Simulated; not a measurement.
# The substitutional impurity I_N in Si3N4 (P6_3/m) at charge −1

Aim: the structure, spin and electronic states of I_N in Si3N4 (P6_3/m) with charge −1. The model is a cell of 126 host atoms with 1 N taken out and 1 I put in.

Main program and level: unnamed code; plane-wave PAW DFT, PBEsol; relaxation and single points of a defect supercell at fixed charge in a uniform background.

**1. Starting point**

The cell holds 126 atoms: 54 Si, 71 N and 1 I. Cell: a = 13.206 Å, b = 13.206 Å, c = 8.731 Å, α = 90.0°, β = 90.0°, γ = 120.0°. It derives from Si3N4 (space group P6_3/m). Nearest the centre at fractional (0.576, 0.453, 0.583): I83 at 0.00 Å, Si101 at 1.74 Å, Si59 at 1.74 Å, Si56 at 1.74 Å, N62 at 2.78 Å, N123 at 2.82 Å, N81 at 2.82 Å, N116 at 2.82 Å. The cell carries charge −1.

Known beforehand: the electronic dielectric constant, (4.29, 4.29, 4.37), and the static one, (8.29, 8.29, 8.25), from a response run on this crystal (DFPT, PBEsol) at that run's own cell.

The cell's shortest repeat is 8.7 Å.

The total moment is held at 1 μB.

**2. Relaxing the atoms, PBEsol**

Each atom starts 0.05 Å or so off its site in a random direction: a symmetric start keeps its symmetry, and would miss off-centre moves and Jahn–Teller distortions. Forces are taken at one point at (¼, ¼, ¼). The cell holds 1 electron more than the neutral one, with a uniform background that keeps it neutral on the whole. The electron count is odd, so at least one spin is unpaired; this run locks the moment at 1 μB.

File qm1_M1.relax/input.yaml:

```yaml
crystal:
  lattice:
    - [11.43668588, 6.60297367, 0.0]
    - [-11.43668588, 6.60297367, 0.0]
    - [0.0, 0.0, 2.91025578]
  atoms:
    - { symbol: Si, position: [0.01950046, 0.80655545, 0.75] }
    - { symbol: Si, position: [0.3528338, 0.47322211, 0.75] }
    - { symbol: Si, position: [0.68616713, 0.13988878, 0.75] }
    - { symbol: Si, position: [0.21294502, 0.01950046, 0.25] }
    - { symbol: Si, position: [0.54627835, 0.68616713, 0.25] }
    - { symbol: Si, position: [0.87961168, 0.3528338, 0.25] }
    - { symbol: Si, position: [0.13988878, 0.45372165, 0.25] }
    - { symbol: Si, position: [0.47322211, 0.12038832, 0.25] }
    - { symbol: Si, position: [0.80655545, 0.78705498, 0.25] }
    - { symbol: Si, position: [0.19344455, 0.21294502, 0.75] }
    - { symbol: Si, position: [0.52677789, 0.87961168, 0.75] }
    - { symbol: Si, position: [0.86011122, 0.54627835, 0.75] }
    - { symbol: Si, position: [0.12038832, 0.6471662, 0.75] }
    - { symbol: Si, position: [0.45372165, 0.31383287, 0.75] }
    - { symbol: Si, position: [0.78705498, 0.98049954, 0.75] }
    - { symbol: Si, position: [0.31383287, 0.86011122, 0.25] }
    - { symbol: Si, position: [0.6471662, 0.52677789, 0.25] }
    - { symbol: Si, position: [0.98049954, 0.19344455, 0.25] }
    - { symbol: "N", position: [0.0, 0.66666667, 0.75] }
    - { symbol: "N", position: [0.33333333, 0.33333333, 0.75] }
    - { symbol: "N", position: [0.66666667, 0.0, 0.75] }
    - { symbol: "N", position: [0.0, 0.33333333, 0.25] }
    - { symbol: "N", position: [0.33333333, 0.0, 0.25] }
    - { symbol: "N", position: [0.66666667, 0.66666667, 0.25] }
    - { symbol: "N", position: [0.21345843, 0.45653274, 0.75] }
    - { symbol: "N", position: [0.54679176, 0.12319941, 0.75] }
    - { symbol: "N", position: [0.8801251, 0.78986608, 0.75] }
    - { symbol: "N", position: [0.09025902, 0.8801251, 0.25] }
    - { symbol: "N", position: [0.42359235, 0.54679176, 0.25] }
    - { symbol: "N", position: [0.75692569, 0.21345843, 0.25] }
    - { symbol: "N", position: [0.12319941, 0.57640765, 0.25] }
    - { symbol: "N", position: [0.45653274, 0.24307431, 0.25] }
    - { symbol: "N", position: [0.78986608, 0.90974098, 0.25] }
    - { symbol: "N", position: [0.21013392, 0.09025902, 0.75] }
    - { symbol: "N", position: [0.54346726, 0.75692569, 0.75] }
    - { symbol: "N", position: [0.87680059, 0.42359235, 0.75] }
    - { symbol: "N", position: [0.1198749, 0.21013392, 0.25] }
    - { symbol: "N", position: [0.45320824, 0.87680059, 0.25] }
    - { symbol: "N", position: [0.78654157, 0.54346726, 0.25] }
    - { symbol: "N", position: [0.24307431, 0.78654157, 0.75] }
    - { symbol: "N", position: [0.57640765, 0.45320824, 0.75] }
    - { symbol: "N", position: [0.90974098, 0.1198749, 0.75] }
  supercell: [1, 1, 3]
  defects: [{ substitution: { at: 82, symbol: I } }]
total_charge: -1
basis:
  ecutwfc: 420
  xc_grid: 2
hamiltonian:
  xc: pbesol
  pseudopotentials: { kind: paw, paw: { folder: soft_1 }, xc_functional: pbe }
kpoints:
  mp_grid: { grid: [1, 1, 1], shift: [0.25, 0.25, 0.25] }
magnetization:
  spin_polarized: true
  initial_magnetization: 1
  spin_locking: { lock_magnetization: hard }
scf:
  occupations: { method: fixed }
  max_iter: 100
output:
  forces: true
  charged_corrections: { epsilon: [4.29, 4.29, 4.37], static_epsilon: [8.29, 8.29, 8.25] }
relax:
  f_tol: 0.02
  max_steps: 80
  random_displacement: { amplitude: 0.05, seed: 1759 }
checkpoint:
  write: "../qm1_M1.relax.run"
  compress: false
  write_wavefunctions: true
  write_every: 100000
```

Started as:

```bash
$ dft run input.yaml --threads 4 --pin off --max-ram 15073MiB --backend cpu --events-out ev --progress --plain --runs-dir out
```

Numbers of over 12 decimals in the logs are rounded to 6 here.

The program printed:

```text
[... repeated set-up lines and file paths are left out, and long positions are rounded to six places ...]
Engine: dft, aarch64-unknown-linux-gnu
Pseudopotentials: kind: paw
Pseudopotential: Si, paw, valence charge 4, recommended cutoff 420 eV (normal), soft_1/Si.paw
Pseudopotential: N, paw, valence charge 5, recommended cutoff 420 eV (normal), soft_1/N.paw
Pseudopotential: I, paw, valence charge 17, recommended cutoff 420 eV (normal), soft_1/I.paw
Functional definition: PBEsol
  exchange = pbesol_x
  correlation = pbesol_c
Crystal: 126 atoms, lattice volume = 1318.628 Å³
Basis set: ecut = 420 eV, 25805 PW (Γ), exchange–correlation on 180×180×120 points (8 copies of the dense FFT grid, shifted against one another)
Bands: 421, of which v1, the nominal top of the filled ones, is band 295 counted from 1 (294 counted from 0)
Symmetry: 1 space group operations
k-points: 1
Non-local potential: Si, projectors of the file, l = 0: 2, l = 1: 2, l = 2: 1
Non-local potential: N, projectors of the file, l = 0: 2, l = 1: 2, l = 2: 1
Non-local potential: I, projectors of the file, l = 0: 2, l = 1: 2, l = 2: 2, l = 3: 1
PAW form: soft (Blöchl's): semilocal exchange-correlation on the pseudo side does not see the compensation charge
PAW frozen core: Si, regenerated for the run's functional, and the local potential with it (the file was generated under x = pbe(κ = 0.804, μ = 0.219515), c = pbe(β = 0.066725))
PAW frozen core: N, regenerated for the run's functional, and the local potential with it (the file was generated under x = pbe(κ = 0.804, μ = 0.219515), c = pbe(β = 0.066725))
PAW frozen core: I, regenerated for the run's functional, and the local potential with it (the file was generated under x = pbe(κ = 0.804, μ = 0.219515), c = pbe(β = 0.066725))
PAW one-centre angular grid: Si, 110 points (default); XC on 64 Gauss nodes
PAW one-centre angular grid: N, 110 points (default); XC on 64 Gauss nodes
PAW one-centre angular grid: I, 590 points (default); XC on 64 Gauss nodes
Initial density: superposition of atomic densities (chi_scale 0.1, normalization cell, long waves kept (reshape's long-wave potential 0.23 eV rms))
Starting moments: Σ|m| = 1 μB on 126 of 126 sites
Initial wavefunctions: pseudopotential atomic-orbital guess
Functional: x = pbesol(κ = 0.804, μ = 0.123457), c = pbesol(β = 0.046)
SCF iter   1: F=—  HF=-68059.844046 eV  |F-HF|=—  |Δ(HF+E_count)|=         —  Δρ=7.28e-2 (↑7.25e-2 ↓7.28e-2)  dr2=2.96e2  dr2_m=8.55e-2  M=1.000 μB ∫|m|=1.024 μB  β_m=0.30  ethr=3.10e-3  ⟨swp⟩=7.0  Hψ=3350  notcnv=0  defer=248
preconditioner: auto → Resta (q_TF=auto, 2.385 Å⁻¹)  ε∞=3.6  [insulator: Δε(μ)=0.599 eV  Ē_g=15.355 eV  n_scr=282 (ndim 8)  ℏωp=24.6 eV  f_vac=0.010  ε∞_Penn≈3.6]
spin=Collinear: Resta preconditioning applied to the charge; magnetization (m = ρ↑ − ρ↓) channel mixes plain (no charge-response kernel on spin).
SCF iter   2: F=—  HF=-67988.954902 eV  |F-HF|=—  |Δ(HF+E_count)|=    7.09e1  Δρ=3.75e-2 (↑3.73e-2 ↓3.75e-2)  dr2=7.65e1  dr2_m=3.64e-2  M=1.000 μB ∫|m|=1.020 μB  β_m=0.44  ethr=3.10e-3  ⟨swp⟩=4.0  Hψ=1459  notcnv=0  defer=248
SCF iter   3: F=—  HF=-67967.414394 eV  |F-HF|=—  |Δ(HF+E_count)|=    2.15e1  Δρ=1.36e-2 (↑1.36e-2 ↓1.36e-2)  dr2=5.23e0  dr2_m=2.54e-3  M=1.000 μB ∫|m|=1.032 μB  β_m=0.67  ethr=3.10e-3  ⟨swp⟩=5.0  Hψ=2078  notcnv=0  defer=246
SCF iter   4: F=—  HF=-67966.613235 eV  |F-HF|=—  |Δ(HF+E_count)|=   8.01e-1  Δρ=2.55e-3 (↑2.55e-3 ↓2.42e-3)  dr2=5.30e-1  dr2_m=1.23e-3  M=1.000 μB ∫|m|=1.108 μB  β_m=0.62  ethr=8.87e-4  ⟨swp⟩=5.5  Hψ=1131  notcnv=0  defer=249
SCF iter   5: F=—  HF=-67966.559254 eV  |F-HF|=—  |Δ(HF+E_count)|=   5.40e-2  Δρ=8.82e-4 (↑8.82e-4 ↓8.74e-4)  dr2=3.84e-2  dr2_m=8.11e-5  M=1.000 μB ∫|m|=1.076 μB  β_m=0.81  ethr=9.00e-5  ⟨swp⟩=5.0  Hψ=1463  notcnv=0  defer=249
SCF iter   6: F=—  HF=-67966.581214 eV  |F-HF|=—  |Δ(HF+E_count)|=   2.20e-2  Δρ=3.91e-4 (↑3.91e-4 ↓3.91e-4)  dr2=9.79e-3  dr2_m=5.04e-6  M=1.000 μB ∫|m|=1.078 μB  β_m=0.81  ethr=6.52e-6  ⟨swp⟩=5.0  Hψ=1198  notcnv=0  defer=249
SCF iter   7: F=—  HF=-67966.584344 eV  |F-HF|=—  |Δ(HF+E_count)|=   3.13e-3  Δρ=1.69e-4 (↑1.69e-4 ↓1.69e-4)  dr2=1.87e-3  dr2_m=1.35e-6  M=1.000 μB ∫|m|=1.078 μB  β_m=0.80  ethr=1.66e-6  ⟨swp⟩=3.0  Hψ=1299  notcnv=0  defer=249
SCF iter   8: F=—  HF=-67966.585056 eV  |F-HF|=—  |Δ(HF+E_count)|=   7.12e-4  Δρ=5.01e-5 (↑5.01e-5 ↓4.95e-5)  dr2=2.05e-4  dr2_m=2.51e-7  M=1.000 μB ∫|m|=1.079 μB  β_m=0.90  ethr=3.17e-7  ⟨swp⟩=3.0  Hψ=1049  notcnv=0  defer=249
SCF iter   9: F=—  HF=-67966.585360 eV  |F-HF|=—  |Δ(HF+E_count)|=   3.04e-4  Δρ=3.51e-5 (↑3.51e-5 ↓3.49e-5)  dr2=6.79e-5  dr2_m=3.16e-8  M=1.000 μB ∫|m|=1.079 μB  β_m=0.78  ethr=3.49e-8  ⟨swp⟩=3.0  Hψ=1192  notcnv=0  defer=249
SCF iter  10: F=-67966.585377 eV  HF=-67966.585375 eV  |F-HF|=2.49e-6  |Δ(HF+E_count)|=   1.52e-5  Δρ=7.99e-6 (↑7.99e-6 ↓7.67e-6)  dr2=4.03e-6  dr2_m=1.61e-8  M=1.000 μB ∫|m|=1.079 μB  ethr=1.70e-9  ⟨swp⟩=4.0  Hψ=2939  notcnv=0
SCF 1 converged in 10 iterations: F = -67966.585377 eV  dr2 = 4.03e-6
  greatest PAW one-centre occupation: 1.001 electrons in one spin orbital (limit 2), on the I atom at site 82 (counted from 0), in its partial waves of l = 2
relax step   1: F+E_penalty+E_count = -67966.58537742 eV  Δ(F+E_penalty+E_count) = +0.000e0 eV  max|allowed force component| = 3.241e1 eV/Å  Δτ_max = 0.0000 Å  (10 SCF iters, dr2 threshold 1.00e-5 eV, accepted)
[... the SCF cycles and remarks between the steps are left out from here to the last step ...]
relax step   2: F+E_penalty+E_count = -67980.88365724 eV  Δ(F+E_penalty+E_count) = -1.430e1 eV  max|allowed force component| = 1.466e1 eV/Å  Δτ_max = 0.1944 Å  (11 SCF iters, dr2 threshold 1.00e-4 eV, accepted)
relax step   3: F+E_penalty+E_count = -67988.83650204 eV  Δ(F+E_penalty+E_count) = -7.953e0 eV  max|allowed force component| = 6.605e0 eV/Å  Δτ_max = 0.1948 Å  (13 SCF iters, dr2 threshold 1.00e-4 eV, accepted)
relax step   4: F+E_penalty+E_count = -67992.80878492 eV  Δ(F+E_penalty+E_count) = -3.972e0 eV  max|allowed force component| = 3.250e0 eV/Å  Δτ_max = 0.1915 Å  (16 SCF iters, dr2 threshold 1.00e-4 eV, accepted)
relax step   5: F+E_penalty+E_count = -67994.28805361 eV  Δ(F+E_penalty+E_count) = -1.479e0 eV  max|allowed force component| = 1.569e0 eV/Å  Δτ_max = 0.2000 Å  (7 SCF iters, dr2 threshold 1.00e-4 eV, accepted)
relax step   6: F+E_penalty+E_count = -67994.71324505 eV  Δ(F+E_penalty+E_count) = -4.252e-1 eV  max|allowed force component| = 1.355e0 eV/Å  Δτ_max = 0.2000 Å  (6 SCF iters, dr2 threshold 1.00e-4 eV, accepted)
relax step   7: F+E_penalty+E_count = -67994.99487744 eV  Δ(F+E_penalty+E_count) = -2.816e-1 eV  max|allowed force component| = 1.006e0 eV/Å  Δτ_max = 0.1016 Å  (6 SCF iters, dr2 threshold 1.00e-4 eV, accepted)
relax step   8: F+E_penalty+E_count = -67995.08742239 eV  Δ(F+E_penalty+E_count) = -9.254e-2 eV  max|allowed force component| = 7.627e-1 eV/Å  Δτ_max = 0.0765 Å  (6 SCF iters, dr2 threshold 1.00e-4 eV, accepted)
relax step   9: F+E_penalty+E_count = -67995.13903094 eV  Δ(F+E_penalty+E_count) = -5.161e-2 eV  max|allowed force component| = 1.929e-1 eV/Å  Δτ_max = 0.0382 Å  (5 SCF iters, dr2 threshold 1.00e-4 eV, accepted)
relax step  10: F+E_penalty+E_count = -67995.15052339 eV  Δ(F+E_penalty+E_count) = -1.149e-2 eV  max|allowed force component| = 1.289e-1 eV/Å  Δτ_max = 0.0208 Å  (5 SCF iters, dr2 threshold 2.38e-6 eV, accepted)
relax step  11: F+E_penalty+E_count = -67995.15552717 eV  Δ(F+E_penalty+E_count) = -5.004e-3 eV  max|allowed force component| = 1.264e-1 eV/Å  Δτ_max = 0.0198 Å  (6 SCF iters, dr2 threshold 1.06e-6 eV, accepted)
relax step  12: F+E_penalty+E_count = -67995.15769419 eV  Δ(F+E_penalty+E_count) = -2.167e-3 eV  max|allowed force component| = 3.991e-2 eV/Å  Δτ_max = 0.0142 Å  (4 SCF iters, dr2 threshold 7.13e-6 eV, accepted)
relax step  13: F+E_penalty+E_count = -67995.15863322 eV  Δ(F+E_penalty+E_count) = -9.390e-4 eV  max|allowed force component| = 2.024e-2 eV/Å  Δτ_max = 0.0048 Å  (6 SCF iters, accepted)
SCF iter   1: F=—  HF=-67995.159521 eV  |F-HF|=—  |Δ(HF+E_count)|=         —  Δρ=8.56e-5 (↑8.56e-5 ↓8.50e-5)  dr2=3.28e-4  dr2_m=5.06e-7  M=1.000 μB ∫|m|=1.044 μB  β_m=0.30  ethr=5.95e-7  ⟨swp⟩=5.0  Hψ=1609  notcnv=0  defer=249
SCF iter   2: F=—  HF=-67995.159466 eV  |F-HF|=—  |Δ(HF+E_count)|=   5.49e-5  Δρ=6.10e-5 (↑6.10e-5 ↓6.04e-5)  dr2=1.59e-4  dr2_m=2.85e-7  M=1.000 μB ∫|m|=1.044 μB  β_m=0.64  ethr=5.56e-8  ⟨swp⟩=2.0  Hψ=860  notcnv=0  defer=248
SCF iter   3: F=—  HF=-67995.159401 eV  |F-HF|=—  |Δ(HF+E_count)|=   6.51e-5  Δρ=1.23e-5 (↑1.22e-5 ↓1.23e-5)  dr2=6.32e-6  dr2_m=6.73e-9  M=1.000 μB ∫|m|=1.044 μB  β_m=0.59  ethr=2.70e-8  ⟨swp⟩=2.0  Hψ=1042  notcnv=0  defer=244
SCF iter   4: F=—  HF=-67995.158930 eV  |F-HF|=—  |Δ(HF+E_count)|=   4.71e-4  Δρ=4.24e-6 (↑4.24e-6 ↓4.23e-6)  dr2=5.88e-7  dr2_m=1.37e-9  M=1.000 μB ∫|m|=1.044 μB  β_m=0.77  ethr=1.07e-9  ⟨swp⟩=3.0  Hψ=1154  notcnv=0  defer=244
SCF iter   5: F=-67995.158930 eV  HF=-67995.158930 eV  |F-HF|=2.37e-8  |Δ(HF+E_count)|=   5.56e-8  Δρ=1.16e-6 (↑1.16e-6 ↓1.15e-6)  dr2=7.71e-8  dr2_m=4.28e-11  M=1.000 μB ∫|m|=1.044 μB  ethr=1.70e-11  ⟨swp⟩=5.0  Hψ=2469  notcnv=0
SCF 14 converged in 5 iterations: F = -67995.158930 eV  dr2 = 7.71e-8
relax step  14: F+E_penalty+E_count = -67995.15893039 eV  Δ(F+E_penalty+E_count) = -2.972e-4 eV  max|allowed force component| = 1.082e-2 eV/Å  Δτ_max = 0.0035 Å  (5 SCF iters, accepted)
NSCF: frozen V_eff on 1 k-points
the band table was solved once a step of the walk had ended and its energy, with any forces and stress, was formed, with the checks that follow a solve (4225 applications of the Hamiltonian). They found nothing against the state; [...]
SCF converged after 5 iterations
Magnetization: 1.0000 μB (295.0000 up, 294.0000 down)
Absolute magnetization: 1.0444 μB (∫|ρ↑−ρ↓|, with the PAW one-centre terms)
Spin contamination: 0.0020 ħ² per cell (⟨S²⟩ above its minimum at these occupations)
Per-site moments (μB) at R_I (Å): [(0.000254757, 0.711894), (6.663138200866968e-5, 0.713839), (3.893420577415975e-5, 0.714777), [... 123 left out ...]
Free energy (F): -67995.158930 eV
Harris-Foulkes:  -67995.158930 eV  (|F-HF|=2.37e-8)
Internal energy: -67995.158930 eV  (E = F + TS)
E sigma→0 (E₀):  -67995.158930 eV
Fermi energy:    11.585664 (↑ 11.585664, ↓ 10.993502) eV
--- Per-component energies (eV) ---
  E_band       = 289.529918
  E_kinetic    = 12044.354110
  E_local      = -19931.890082  (includes V_loc(G=0)·N_el)
  E_nonlocal   = 3771.764001
  E_hartree    = 7260.526741
  E_xc         = -7449.059882
  E_vxc        = -8202.171040  (∫ρ·V_xc dr)
  E_paw        = -40381.273544  (= ΣΔE_a)
  E_vpaw       = -1913.642711  (= ΣTr[D̂ρ^β])
  E_aug_tail   = 0.061363  (compensation charges beyond the density's cutoff)
  E_ewald      = -23313.753066
  E_core_change = 4.111430  (= ΣΔE_core)
  E_smearing   = -0.000000  (= −TS)
  E_closure    = -0.000000  (closes the sum)
  E_deformation_potential = -16.544081  (in the stress; not in F)
  Σ components = -67995.158930   (vs F -67995.158930, Δ=0.00e0)
--- Forces (eV/Å), atoms counted from 1 ---
  atom   1  Si    -0.00070009    -0.00199909    -0.00200081
  atom   2  Si     0.00189813     0.00534771    -0.00392615
  [... 53 atoms left out ...]
  atom  56  Si     0.00373259    -0.00565855     0.00381377
  [... 2 atoms left out ...]
  atom  59  Si     0.00361949     0.00384004    -0.00072918
  [... 2 atoms left out ...]
  atom  62  N     -0.00365772    -0.00060681     0.00269185
  [... 3 atoms left out ...]
  atom  66  N      0.00124222    -0.00020201     0.00507776
  [... 7 atoms left out ...]
  atom  74  N     -0.00057139     0.00249175     0.00059087
  [... 6 atoms left out ...]
  atom  81  N      0.00386426    -0.00248822     0.00343852
  [... 1 atom left out ...]
  atom  83  I     -0.00333748     0.00109082     0.00946473
  [... 17 atoms left out ...]
  atom 101  Si     0.00153405     0.00128623     0.00045965
  [... 14 atoms left out ...]
  atom 116  N     -0.00192366     0.00423578    -0.01011552
  [... 6 atoms left out ...]
  atom 123  N      0.00303118    -0.00886964    -0.00408461
  [... 3 atoms left out ...]
  max |Σ_I F_I| component: 1.80e-4 eV/Å
--- Charged-cell corrections in eV (Makov–Payne, q = -1.000 e, ε = [8.290, 8.290, 8.250]) ---
  F (periodic)     = -67995.158930  (uncorrected; the corrections below are reported, never added to it)
  E_corr1          = +0.218289  (monopole, q²α_M/2ε̄L, of the cell on which ε is isotropic)
  F Makov-Payne    = -67994.940641  (F + E_corr1; no measured alignment; for a localised charge, not one spread in a band: unchecked)
  no potential alignment in this run, which stands beside a crystal: run the host's input off dft write-host-input, and read the two finished runs by dft place-levels (neither reads a slab, a wire or a sheet, whose cell leaves a vacuum)
--- Band table (eV) ---
  k-point 0 ↑: bands = ["-35.7095", "-35.7023", "-35.6310", "-35.5816", [... 413 left out ...] "17.3434", "17.3660", "17.4219", "17.4625"]
  k-point 0 ↓: bands = ["-35.7084", "-35.7013", "-35.6302", "-35.5804", [... 413 left out ...] "17.3554", "17.3755", "17.4325", "17.4742"]
--- Relaxed structure (14 steps of the walk, 14 accepted, 0 SCFs on fresh bases) ---
  F+E_penalty+E_count = -67995.15893039 eV   max|allowed force component| = 1.082e-2 eV/Å
  atoms:
    - { symbol: Si, position: [0.020349, 0.809194, 0.249149] }
    - { symbol: Si, position: [0.353220, 0.471454, 0.249544] }
    [... 53 atoms left out ...]
    - { symbol: Si, position: [0.392074, 0.253553, 0.586334] }
    [... 2 atoms left out ...]
    - { symbol: Si, position: [0.681989, 0.559457, 0.342546] }
    [... 2 atoms left out ...]
    - { symbol: N, position: [0.316342, 0.326254, 0.583502] }
    [... 3 atoms left out ...]
    - { symbol: N, position: [0.670697, 0.676286, 0.417237] }
    [... 7 atoms left out ...]
    - { symbol: N, position: [0.431017, 0.220644, 0.411200] }
    [... 6 atoms left out ...]
    - { symbol: N, position: [0.800894, 0.550730, 0.416480] }
    [... 1 atom left out ...]
    - { symbol: I, position: [0.588232, 0.429499, 0.584140] }
    [... 17 atoms left out ...]
    - { symbol: Si, position: [0.677003, 0.555538, 0.816621] }
    [... 14 atoms left out ...]
    - { symbol: N, position: [0.433311, 0.222942, 0.761782] }
    [... 6 atoms left out ...]
    - { symbol: N, position: [0.802347, 0.553919, 0.752775] }
    [... 3 atoms left out ...]
```

It took 16 min on 4 threads of Arm Neoverse V1, shared host; peak memory 5.7 GiB; 65 min of CPU time.

Relaxation path:

| step | energy less that of the first step (eV) | largest force component (eV/Å) |
| --- | --- | --- |
| 1 | 0.0000 | 32.4055 |
| 2 | -14.2983 | 14.6637 |
| 3 | -22.2511 | 6.6045 |
| 4 | -26.2234 | 3.2502 |
| 5 | -27.7027 | 1.5691 |
| 6 | -28.1279 | 1.3551 |
| 7 | -28.4095 | 1.0063 |
| 8 | -28.5020 | 0.7627 |
| 9 | -28.5537 | 0.1929 |
| 10 | -28.5651 | 0.1289 |
| 11 | -28.5701 | 0.1264 |
| 12 | -28.5723 | 0.0399 |
| 13 | -28.5733 | 0.0202 |
| 14 | -28.5736 | 0.0108 |

The atoms that moved most (Å, from the sites as typed, ahead of the random displacement, the mean shift of all atoms taken out):

| atom | dx | dy | dz | length |
| --- | --- | --- | --- | --- |
| Si56 | -0.015 | -0.806 | 0.030 | 0.807 |
| Si59 | 0.025 | 0.445 | -0.643 | 0.782 |
| Si101 | 0.013 | 0.386 | 0.586 | 0.702 |
| I83 | 0.407 | -0.080 | 0.011 | 0.415 |
| N74 | -0.034 | -0.318 | -0.043 | 0.323 |
| N116 | -0.034 | -0.287 | 0.107 | 0.309 |
| N39 | 0.249 | -0.014 | -0.083 | 0.263 |
| Si17 | 0.098 | 0.167 | 0.111 | 0.223 |

The largest force component ends at 0.0108 eV/Å, within the tolerance of 0.02 eV/Å. The energy fell by 28.57 eV, counted from the randomly displaced start.

Neighbours of I83 at the end:

| atom | distance (Å) |
| --- | --- |
| Si56 | 2.468 |
| Si101 | 2.513 |
| Si59 | 2.608 |
| N81 | 2.845 |
| N123 | 2.866 |
| N116 | 2.907 |
| N74 | 2.911 |
| N41 | 2.967 |

Among the atoms that came to bonding distance: Si101–Si17 2.45 Å (from 2.91); Si59–Si17 2.18 Å (from 2.91).

(Part 1 of 2 ends here.)

[Logs are printed without paths, hosts, clocks, repeated set-up lines and the standing remarks that a program may print on its own settings, such as how far it seeks lower states.]

[Hosts, paths, dates, database ids (printed as entryN), source tags and the programs' standing remarks are cut or masked in the printed files.]

[A defect's name tells the site on which it was built; relaxed atoms can leave that site.]

[For some hosts the program warned that the k-mesh of the response run may be too coarse for force constants and the static dielectric constant; such warnings are not shown here.]
